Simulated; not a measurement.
**Optical response of KS3Br (model structure)**

Aim: the dielectric function of KS3Br (model structure), and the optical constants that follow from it. The structure is a model built here, which may or may not match a known phase. It was built so: All I replaced by Br and O replaced by S in the R3m structure of KIO3.

Main program and level: unnamed code; DFT, PBE, plane-wave PAW, default files, scalar-relativistic, independent-particle optical response without local fields.

### Step 1. The structure

The structure is trigonal, space group R3m (No. 160). Conventional cell: a = 7.375 Å, b = 7.375 Å, c = 9.218 Å, α = 90.00°, β = 90.00°, γ = 120.00°. Nearest to Br lie 3 S at 2.08 Å. Nearest to K lie 12 S at 3.51 to 4.04 Å. Nearest to S lie 1 Br at 2.08 Å and 4 K at 3.51 to 4.04 Å. All I replaced by Br and O replaced by S in the R3m structure of KIO3. Farther neighbours and most contacts between anions are not listed.

### Step 2. Relaxation

The structure was built or cut out here, so it is relaxed before any spectrum is computed.

This step: DFT, PBE, plane-wave PAW, default files, scalar-relativistic, relaxation.

The input, input.yaml:

```yaml
crystal:
  lattice:
    - [3.687534, 2.12899875, 3.07282867]
    - [-3.687534, 2.12899875, 3.07282867]
    - [0.0, -4.2579975, 3.07282867]
  atoms:
    - { symbol: Br, position: [0.5, 0.5, 0.5] }
    - { symbol: K, position: [0.0093, 0.0093, 0.0093] }
    - { symbol: S, position: [0.1072, 0.5442, 0.5442] }
    - { symbol: S, position: [0.5442, 0.5442, 0.1072] }
    - { symbol: S, position: [0.5442, 0.1072, 0.5442] }
kpoints:
  mp_grid: { grid: [4, 4, 4] }
scf:
  occupations: { method: fermi_dirac, width: 0.05 }
hamiltonian:
  xc: pbe
  pseudopotentials: { kind: paw }
output:
  forces: true
  stress: true
relax:
  f_tol: 0.02
  max_steps: 50
  cell: {}
```

Run with:

```sh
$ dft run input.yaml --threads 2 --pin off --max-ram 5120MiB --backend cpu --events-out ev --progress --plain --runs-dir out
```

Numbers of over 12 decimals in the logs are rounded to 6 here.

What it wrote:

```text
Engine: dft, aarch64-unknown-linux-gnu
Pseudopotentials: kind: paw
Pseudopotential: Br, paw, valence charge 7, recommended cutoff 420 eV (normal), Br.paw
Pseudopotential: K, paw, valence charge 9, recommended cutoff 420 eV (normal), K.paw
Pseudopotential: S, paw, valence charge 6, recommended cutoff 420 eV (normal), S.paw
Functional definition: PBE
  parameter kappa = 0.804
  parameter beta = 0.066725
  exchange = pbe_x(kappa = kappa, mu = beta*pi^2/3)
  correlation = pbe_c(beta = beta)
Crystal: 5 atoms, lattice volume = 144.744 Å³
Basis set: ecut = 420 eV, 2837 PW (Γ), exchange–correlation on 72×72×72 points (8 copies of the dense FFT grid, shifted against one another)
Bands: 22, of which v1, the nominal top of the filled ones, is band 17 counted from 1 (16 counted from 0)
Symmetry: 6 space group operations
Space group: R3m (ITA 160), of the structure as read, at distance tolerance 5.3e-5 Å
k-points: 13 of 64 (time reversal used)
Non-local potential: Br, projectors of the file, l = 0: 2, l = 1: 2, l = 2: 2
Non-local potential: K, projectors of the file, l = 0: 3, l = 1: 2, l = 2: 2
Non-local potential: S, projectors of the file, l = 0: 2, l = 1: 2, l = 2: 2
PAW form: soft (Blöchl's): semilocal exchange-correlation on the pseudo side does not see the compensation charge
PAW one-centre angular grid: Br, 110 points (default); XC on 64 Gauss nodes
PAW one-centre angular grid: K, 110 points (default); XC on 64 Gauss nodes
PAW one-centre angular grid: S, 110 points (default); XC on 64 Gauss nodes
Initial density: superposition of atomic densities (neutral atoms: chi_scale 0, normalization atom), corrected by the library's trained network
Initial wavefunctions: pseudopotential atomic-orbital guess
Functional: x = pbe(κ = 0.804, μ = 0.219515), c = pbe(β = 0.066725)
SCF iter   1: F=—  HF=-7025.066933 eV  |F-HF|=—  |Δ(HF+E_count)|=         —  Δρ=2.78e-3  dr2=2.36e-2  ethr=1.77e-3  ⟨swp⟩=7.5  Hψ=1727  notcnv=0
preconditioner: auto → Resta (q_TF=auto, 2.143 Å⁻¹)  ε∞=3.6  [insulator: Δε(μ)=0.384 eV  Ē_g=10.437 eV  σ=0.050 eV  W_gap=0.96  n_scr=26 (ndim 8)  ℏωp=16.9 eV  f_vac=0.024  D(μ)=0.03/eV (n_scr^D=0)  ε∞_Penn≈3.6]
SCF iter   2: F=—  HF=-7025.061273 eV  |F-HF|=—  |Δ(HF+E_count)|=   5.66e-3  Δρ=1.23e-3  dr2=3.86e-3  ethr=6.95e-5  ⟨swp⟩=2.1  Hψ=553  notcnv=0  defer=4
SCF iter   3: F=—  HF=-7025.060590 eV  |F-HF|=—  |Δ(HF+E_count)|=   6.84e-4  Δρ=3.45e-4  dr2=2.93e-4  ethr=1.13e-5  ⟨swp⟩=2.3  Hψ=452  notcnv=0  defer=4
SCF iter   4: F=—  HF=-7025.060614 eV  |F-HF|=—  |Δ(HF+E_count)|=   2.40e-5  Δρ=1.18e-4  dr2=3.55e-5  ethr=8.60e-7  ⟨swp⟩=2.2  Hψ=435  notcnv=0  defer=4
SCF iter   5: F=—  HF=-7025.060484 eV  |F-HF|=—  |Δ(HF+E_count)|=   1.30e-4  Δρ=3.87e-5  dr2=4.72e-6  ethr=1.04e-7  ⟨swp⟩=2.4  Hψ=461  notcnv=0  defer=4
SCF iter   6: F=—  HF=-7025.060484 eV  |F-HF|=—  |Δ(HF+E_count)|=   9.29e-7  Δρ=1.00e-5  dr2=1.87e-7  ethr=1.39e-8  ⟨swp⟩=2.1  Hψ=431  notcnv=0  defer=4
SCF iter   7: F=-7025.060485 eV  HF=-7025.060485 eV  |F-HF|=7.70e-9  |Δ(HF+E_count)|=   1.17e-7  Δρ=2.32e-6  dr2=9.54e-9  ethr=2.94e-10  ⟨swp⟩=5.0  Hψ=1151  notcnv=0
SCF 1 converged in 7 iterations: F = -7025.060485 eV  dr2 = 9.54e-9
  greatest PAW one-centre occupation: 0.987 electrons in one spin orbital (limit 2), on the K atom at site 1 (counted from 0), in its partial waves of l = 0
relax step   1: F+E_penalty+E_count = -7025.06048461 eV  Δ(F+E_penalty+E_count) = +0.000e0 eV  max|allowed force component| = 2.202e0 eV/Å  Δτ_max = 0.0000 Å  P = +5.216 GPa  Ω = 144.744 Å³  (7 SCF iters, dr2 threshold 1.00e-7 eV, accepted)
Crystal: 5 atoms, lattice volume = 149.815 Å³
Basis set: ecut = 420 eV, 2933 PW (Γ), exchange–correlation on 72×72×72 points (8 copies of the dense FFT grid, shifted against one another)
Initial density: handed on by an earlier stage of this run
Initial wavefunctions: those handed on with the density
iter 1 solved again at ethr=2.71e-3 eV; its pass at ethr=3.10e-3 eV (dr2=9.22e-1 eV) is discarded
SCF iter   1: F=—  HF=-7025.974746 eV  |F-HF|=—  |Δ(HF+E_count)|=         —  Δρ=2.33e-2  dr2=9.20e-1  ethr=2.71e-3  ⟨swp⟩=1.0  Hψ=1974  notcnv=0
preconditioner: auto → Resta (q_TF=auto, 2.131 Å⁻¹)  ε∞=3.8  [insulator: Δε(μ)=0.316 eV  Ē_g=9.959 eV  σ=0.050 eV  W_gap=0.65  n_scr=26 (ndim 8)  ℏωp=16.6 eV  f_vac=0.024  D(μ)=0.55/eV (n_scr^D=0)  ε∞_Penn≈3.8]
SCF iter   2: F=—  HF=-7025.709955 eV  |F-HF|=—  |Δ(HF+E_count)|=   2.65e-1  Δρ=1.03e-2  dr2=1.70e-1  ethr=2.71e-3  ⟨swp⟩=2.9  Hψ=468  notcnv=0
SCF iter   3: F=—  HF=-7025.655762 eV  |F-HF|=—  |Δ(HF+E_count)|=   5.42e-2  Δρ=1.75e-3  dr2=6.00e-3  ethr=5.00e-4  ⟨swp⟩=2.2  Hψ=496  notcnv=0
SCF iter   4: F=—  HF=-7025.655868 eV  |F-HF|=—  |Δ(HF+E_count)|=   1.06e-4  Δρ=4.23e-4  dr2=3.79e-4  ethr=1.77e-5  ⟨swp⟩=2.8  Hψ=489  notcnv=0
SCF iter   5: F=—  HF=-7025.656134 eV  |F-HF|=—  |Δ(HF+E_count)|=   2.66e-4  Δρ=1.12e-4  dr2=2.94e-5  ethr=1.11e-6  ⟨swp⟩=2.3  Hψ=461  notcnv=0
SCF iter   6: F=—  HF=-7025.656139 eV  |F-HF|=—  |Δ(HF+E_count)|=   5.09e-6  Δρ=4.17e-5  dr2=5.32e-6  ethr=8.64e-8  ⟨swp⟩=2.0  Hψ=487  notcnv=0
SCF iter   7: F=-7025.656140 eV  HF=-7025.656140 eV  |F-HF|=1.41e-7  |Δ(HF+E_count)|=   1.19e-6  Δρ=1.47e-5  dr2=3.91e-7  ethr=1.47e-9  ⟨swp⟩=3.9  Hψ=1318  notcnv=0
SCF 2 converged in 7 iterations: F = -7025.656140 eV  dr2 = 3.91e-7
relax step   2: F+E_penalty+E_count = -7025.65614048 eV  Δ(F+E_penalty+E_count) = -5.957e-1 eV  max|allowed force component| = 4.650e-1 eV/Å  Δτ_max = 0.1943 Å  P = +0.449 GPa  Ω = 149.815 Å³  energy of the carried Pulay correction = -1.486e-4 eV  (7 SCF iters, dr2 threshold 5.00e-7 eV, accepted)
Crystal: 5 atoms, lattice volume = 148.767 Å³
Basis set: ecut = 420 eV, 2897 PW (Γ), exchange–correlation on 72×72×72 points (8 copies of the dense FFT grid, shifted against one another)
iter 1 solved again at ethr=1.39e-4 eV; its pass at ethr=3.10e-3 eV (dr2=4.72e-2 eV) is discarded
SCF iter   1: F=—  HF=-7025.794467 eV  |F-HF|=—  |Δ(HF+E_count)|=         —  Δρ=5.89e-3  dr2=4.64e-2  ethr=1.39e-4  ⟨swp⟩=2.2  Hψ=1919  notcnv=0
preconditioner: auto → Resta (q_TF=auto, 2.133 Å⁻¹)  ε∞=3.8  [insulator: Δε(μ)=0.272 eV  Ē_g=9.931 eV  σ=0.050 eV  W_gap=0.60  n_scr=26 (ndim 8)  ℏωp=16.7 eV  f_vac=0.032  D(μ)=0.55/eV (n_scr^D=0)  ε∞_Penn≈3.8]
SCF iter   2: F=—  HF=-7025.783983 eV  |F-HF|=—  |Δ(HF+E_count)|=   1.05e-2  Δρ=2.58e-3  dr2=7.02e-3  ethr=1.36e-4  ⟨swp⟩=2.6  Hψ=452  notcnv=0
SCF iter   3: F=—  HF=-7025.782990 eV  |F-HF|=—  |Δ(HF+E_count)|=   9.93e-4  Δρ=7.05e-4  dr2=7.18e-4  ethr=2.06e-5  ⟨swp⟩=2.2  Hψ=487  notcnv=0
[...]
relax step  11: F+E_penalty+E_count = -7028.10524607 eV  Δ(F+E_penalty+E_count) = -2.703e-1 eV  max|allowed force component| = 8.357e-1 eV/Å  Δτ_max = 0.1364 Å  P = +1.229 GPa  Ω = 179.113 Å³  energy of the carried Pulay correction = -9.167e-4 eV  (7 SCF iters, dr2 threshold 5.00e-7 eV, accepted)
relax step  12: F+E_penalty+E_count = -7028.22643848 eV  Δ(F+E_penalty+E_count) = -1.212e-1 eV  max|allowed force component| = 4.451e-1 eV/Å  Δτ_max = 0.1368 Å  P = +0.688 GPa  Ω = 177.755 Å³  energy of the carried Pulay correction = -8.841e-4 eV  (7 SCF iters, dr2 threshold 5.00e-7 eV, accepted)
relax step  13: F+E_penalty+E_count = -7028.33816624 eV  Δ(F+E_penalty+E_count) = -1.117e-1 eV  max|allowed force component| = 2.288e-1 eV/Å  Δτ_max = 0.1943 Å  P = -0.105 GPa  Ω = 177.681 Å³  energy of the carried Pulay correction = -8.823e-4 eV  (7 SCF iters, dr2 threshold 5.00e-7 eV, accepted)
relax step  14: F+E_penalty+E_count = -7028.42563637 eV  Δ(F+E_penalty+E_count) = -8.747e-2 eV  max|allowed force component| = 2.199e-1 eV/Å  Δτ_max = 0.1948 Å  P = -0.362 GPa  Ω = 177.551 Å³  energy of the carried Pulay correction = -8.792e-4 eV  (7 SCF iters, dr2 threshold 5.00e-7 eV, accepted)
relax step  15: F+E_penalty+E_count = -7028.53023833 eV  Δ(F+E_penalty+E_count) = -1.046e-1 eV  max|allowed force component| = 2.570e-1 eV/Å  Δτ_max = 0.1947 Å  P = -0.398 GPa  Ω = 173.854 Å³  energy of the carried Pulay correction = -7.891e-4 eV  (6 SCF iters, dr2 threshold 5.00e-7 eV, accepted)
relax step  16: F+E_penalty+E_count = -7028.57327928 eV  Δ(F+E_penalty+E_count) = -4.304e-2 eV  max|allowed force component| = 2.322e-1 eV/Å  Δτ_max = 0.1949 Å  P = +0.187 GPa  Ω = 169.165 Å³  energy of the carried Pulay correction = -6.718e-4 eV  (6 SCF iters, dr2 threshold 5.00e-7 eV, accepted)
relax step  17: F+E_penalty+E_count = -7028.55531931 eV  Δ(F+E_penalty+E_count) = +1.796e-2 eV  max|allowed force component| = 1.149e-1 eV/Å  Δτ_max = 0.1938 Å  P = +0.697 GPa  Ω = 158.364 Å³  energy of the carried Pulay correction = -3.880e-4 eV  (6 SCF iters, dr2 threshold 5.00e-7 eV, rejected (line search))
relax step  18: F+E_penalty+E_count = -7028.58734382 eV  Δ(F+E_penalty+E_count) = -1.406e-2 eV  max|allowed force component| = 7.177e-2 eV/Å  Δτ_max = 0.0924 Å  P = -0.048 GPa  Ω = 169.016 Å³  energy of the carried Pulay correction = -6.680e-4 eV  (9 SCF iters, accepted)
relax step  19: F+E_penalty+E_count = -7028.59247812 eV  Δ(F+E_penalty+E_count) = -5.134e-3 eV  max|allowed force component| = 7.807e-2 eV/Å  Δτ_max = 0.0603 Å  P = -0.008 GPa  Ω = 169.752 Å³  energy of the carried Pulay correction = -6.867e-4 eV  (6 SCF iters, dr2 threshold 3.22e-7 eV, accepted)
relax step  20: F+E_penalty+E_count = -7028.59350228 eV  Δ(F+E_penalty+E_count) = -1.024e-3 eV  max|allowed force component| = 6.571e-2 eV/Å  Δτ_max = 0.0092 Å  P = -0.086 GPa  Ω = 168.121 Å³  energy of the carried Pulay correction = -6.452e-4 eV  (5 SCF iters, dr2 threshold 3.81e-7 eV, accepted)
relax step  21: F+E_penalty+E_count = -7028.59373233 eV  Δ(F+E_penalty+E_count) = -2.301e-4 eV  max|allowed force component| = 1.156e-3 eV/Å  Δτ_max = 0.0037 Å  P = +0.004 GPa  Ω = 168.056 Å³  energy of the carried Pulay correction = -6.436e-4 eV  (4 SCF iters, dr2 threshold 2.70e-7 eV, accepted)
Basis set: ecut = 420 eV, 3299 PW (Γ), exchange–correlation on 80×80×80 points (8 copies of the dense FFT grid, shifted against one another)
Initial wavefunctions: pseudopotential atomic-orbital guess (no wavefunctions were taken with the density)
iter 1 solved again at ethr=3.80e-7 eV; its pass at ethr=3.10e-3 eV (dr2=1.29e-4 eV) is discarded
SCF iter   1: F=—  HF=-7028.595646 eV  |F-HF|=—  |Δ(HF+E_count)|=         —  Δρ=8.18e-5  dr2=1.21e-6  ethr=3.80e-7  ⟨swp⟩=3.2  Hψ=2430  notcnv=0
preconditioner: auto → Resta (q_TF=auto, 2.090 Å⁻¹)  ε∞=3.3  [insulator: Δε(μ)=1.520 eV  Ē_g=10.694 eV  σ=0.050 eV  W_gap=1.00  n_scr=26 (ndim 8)  ℏωp=16.2 eV  f_vac=0.071  D(μ)=0.00/eV (n_scr^D=0)  ε∞_Penn≈3.3]
SCF iter   2: F=—  HF=-7028.595535 eV  |F-HF|=—  |Δ(HF+E_count)|=   1.11e-4  Δρ=4.34e-5  dr2=3.29e-7  ethr=3.56e-9  ⟨swp⟩=2.1  Hψ=434  notcnv=0
SCF iter   3: F=—  HF=-7028.595540 eV  |F-HF|=—  |Δ(HF+E_count)|=   5.00e-6  Δρ=2.09e-6  dr2=5.84e-9  ethr=9.69e-10  ⟨swp⟩=2.0  Hψ=494  notcnv=0
SCF iter   4: F=—  HF=-7028.595540 eV  |F-HF|=—  |Δ(HF+E_count)|=   3.33e-9  Δρ=6.03e-7  dr2=4.49e-10  ethr=1.72e-11  ⟨swp⟩=2.2  Hψ=461  notcnv=0
SCF iter   5: F=—  HF=-7028.595540 eV  |F-HF|=—  |Δ(HF+E_count)|=  6.44e-10  Δρ=1.48e-7  dr2=6.98e-11  ethr=1.00e-12  ⟨swp⟩=5.1  Hψ=1155  notcnv=0
SCF iter   6: F=-7028.595540 eV  HF=-7028.595540 eV  |F-HF|=1.82e-12  |Δ(HF+E_count)|=  2.09e-11  Δρ=4.67e-8  dr2=5.67e-12  ethr=1.00e-12  ⟨swp⟩=5.0  Hψ=1030  notcnv=0
SCF 22 converged in 6 iterations: F = -7028.595540 eV  dr2 = 5.67e-12
relax step  22: F+E_penalty+E_count = -7028.59554027 eV  Δ(F+E_penalty+E_count) = -1.808e-3 eV  max|allowed force component| = 5.079e-4 eV/Å  Δτ_max = 0.0000 Å  P = +0.022 GPa  Ω = 168.056 Å³  stress off target by 4.56e-2 GPa  SCF on the basis re-selected at this cell (its energy is not comparable with the rows above)  (6 SCF iters)
basis re-selected at this cell: Δ(F+E_penalty+E_count) = -1.808e-3 eV, ΔP = +0.018 GPa vs the last step (what re-selecting the basis moved, of the pressure what is left beyond the Pulay correction that the steps carried, after the strain that the cell walked since its last selection, with what the two solves' SCF thresholds leave and, on support functions, any second-order correction that the steps lacked; it is no measure of the basis error at this ecutwfc). The dense FFT grid was sized anew with the basis: this SCF ran on 40×40×40 points, the steps before it on 36×36×36, so part of this shift can come from that change (see relax.cell in the input reference). [rest of the remark cut]
SCF converged after 6 iterations
Free energy (F): -7028.595540 eV
Harris-Foulkes:  -7028.595540 eV  (|F-HF|=1.82e-12)
Internal energy: -7028.595540 eV  (E = F + TS)
E sigma→0 (E₀):  -7028.595540 eV
Entropy (-TS):   -0.000000 eV (-0.000 meV/atom)
Fermi energy:    2.539822 eV
--- Per-component energies (eV) ---
  E_band       = -221.117813
  E_kinetic    = 702.108132
  E_local      = -1496.407182  (includes V_loc(G=0)·N_el)
  E_nonlocal   = 170.060476
  E_hartree    = 492.420415
  E_xc         = -687.962041
  E_vxc        = -526.482204  (∫ρ·V_xc dr)
  E_paw        = -4829.052849  (= ΣΔE_a)
  E_vpaw       = -55.237867  (= ΣTr[D̂ρ^β])
  E_aug_tail   = 0.000001  (compensation charges beyond the density's cutoff)
  E_ewald      = -1379.762492
  E_smearing   = -0.000000  (= −TS)
  E_closure    = -0.000000  (closes the sum)
  Σ components = -7028.595540   (vs F -7028.595540, Δ=0.00e0)
--- Forces (eV/Å), atoms counted from 1 ---
  atom   1  Br     0.00000000     0.00000000    -0.00008187
  atom   2  K      0.00000000    -0.00000000    -0.00050752
  atom   3  S     -0.00014915    -0.00008611     0.00019705
  atom   4  S      0.00000000     0.00017222     0.00019705
  atom   5  S      0.00014915    -0.00008611     0.00019705
  max |Σ_I F_I| component: 1.76e-6 eV/Å
--- Stress (GPa, compression-positive) ---
        0.009700      -0.000000      -0.000000
        0.000000       0.009700       0.000000
       -0.000000       0.000000       0.045603
  P = ⅓ Tr σ = 0.0217 GPa (0.217 kbar)
--- Relaxed structure (21 steps of the walk, 20 accepted, 1 SCFs on fresh bases) ---
  F+E_penalty+E_count = -7028.59554027 eV   max|allowed force component| = 5.079e-4 eV/Å   (the final SCF, on the basis selected at the relaxed cell)
  cell:  # Å, volume = 168.0555 Å³
    - [3.787263, 2.186577, 3.382293]
    - [-3.787263, 2.186577, 3.382293]
    - [1.026627467056626e-17, -4.373155, 3.382293]
  atoms:
    - { symbol: Br, position: [0.370016, 0.370016, 0.370016] }
    - { symbol: K, position: [0.058406, 0.058406, 0.058406] }
    - { symbol: S, position: [-0.053927, 0.665203, 0.665203] }
    - { symbol: S, position: [0.665203, 0.665203, -0.053927] }
    - { symbol: S, position: [0.665203, -0.053927, 0.665203] }
```

Elapsed: 43 s, on 2 threads of Arm Neoverse V1, shared host; peak memory 0.31 GiB; 83 s of CPU time.

The steps of the relaxation:

| step | energy less that of the first step (eV) | largest force component (eV/Å) | pressure (GPa) | volume (Å³) |
| --- | --- | --- | --- | --- |
| 1 | 0.0000 | 2.2024 | 5.22 | 144.74 |
| 2 | -0.5957 | 0.4650 | 0.45 | 149.82 |
| 3 | -0.7224 | 0.1301 | -0.17 | 148.77 |
| 4 | -0.8613 | 0.1367 | 0.20 | 142.77 |
| 5 | -0.9414 | 0.2862 | 0.97 | 140.21 |
| 6 | -1.0005 | 0.3506 | 1.05 | 142.68 |
| 7 | -1.1216 | 0.9614 | 1.40 | 145.67 |
| 8 | -1.7686 | 1.9261 | 4.23 | 143.57 |
| 9 | -2.0776 | 1.4171 | 8.14 | 147.09 |
| 10 | -2.7744 | 0.7852 | 1.10 | 165.41 |
| 11 | -3.0448 | 0.8357 | 1.23 | 179.11 |
| 12 | -3.1660 | 0.4451 | 0.69 | 177.75 |
| 13 | -3.2777 | 0.2288 | -0.10 | 177.68 |
| 14 | -3.3652 | 0.2199 | -0.36 | 177.55 |
| 15 | -3.4698 | 0.2570 | -0.40 | 173.85 |
| 16 | -3.5128 | 0.2322 | 0.19 | 169.16 |
| 17 | -3.4948 | 0.1149 | 0.70 | 158.36 |
| 18 | -3.5269 | 0.0718 | -0.05 | 169.02 |
| 19 | -3.5320 | 0.0781 | -0.01 | 169.75 |
| 20 | -3.5330 | 0.0657 | -0.09 | 168.12 |
| 21 | -3.5332 | 0.0012 | 0.00 | 168.06 |
| 22* | -3.5351 | 0.0005 | 0.02 | 168.06 |

Relaxation steps marked * repeat the geometry before them on a plane-wave basis chosen anew for their cell, so energy and pressure can jump there. Relaxation step 17 was tried and not accepted.

The run keeps the 6 symmetry operations that it works with, so distortions that break them were not tested.

| conventional cell, symmetrised | before | after | change |
| --- | --- | --- | --- |
| a (Å) | 7.375 | 7.575 | +2.7 % |
| b (Å) | 7.375 | 7.575 | +2.7 % |
| c (Å) | 9.218 | 10.147 | +10.1 % |
| volume (Å³/atom) | 28.95 | 33.61 | +16.1 % |

The atoms that moved most (Å, as changes of fractional coordinates times the final cell):

| atom | dx | dy | dz | length |
| --- | --- | --- | --- | --- |
| Br1 | 0.000 | 0.000 | -1.319 | 1.319 |
| S3 | -1.068 | -0.617 | 0.274 | 1.264 |
| S5 | 1.068 | -0.617 | 0.274 | 1.264 |
| S4 | 0.000 | 1.234 | 0.274 | 1.264 |
| K2 | 0.000 | 0.000 | 0.498 | 0.498 |

Final coordinates:

```cif
data_structure
_symmetry_space_group_name_H-M 'P 1'
_symmetry_Int_Tables_number 1
_cell_length_a 5.5285
_cell_length_b 5.5285
_cell_length_c 5.5285
_cell_angle_alpha 86.478
_cell_angle_beta 86.478
_cell_angle_gamma 86.478
_cell_volume 168.06
loop_
_atom_site_label
_atom_site_type_symbol
_atom_site_fract_x
_atom_site_fract_y
_atom_site_fract_z
_atom_site_occupancy
Br1 Br 0.37002 0.37002 0.37002 1
K2 K 0.05841 0.05841 0.05841 1
S3 S 0.94607 0.66520 0.66520 1
S4 S 0.66520 0.66520 0.94607 1
S5 S 0.66520 0.94607 0.66520 1
```

The relaxation ends with a largest force component of 5.1e-4 eV/Å and a pressure of 0.02 GPa.

[end of part 1 of 3]

[Logs are printed without paths, hosts, clocks, repeated set-up lines and the standing remarks that a program may print on its own settings, such as how far it seeks lower states.]

[Hosts, paths, dates, database ids (printed as entryN), source tags and the programs' standing remarks are cut or masked in the printed files.]
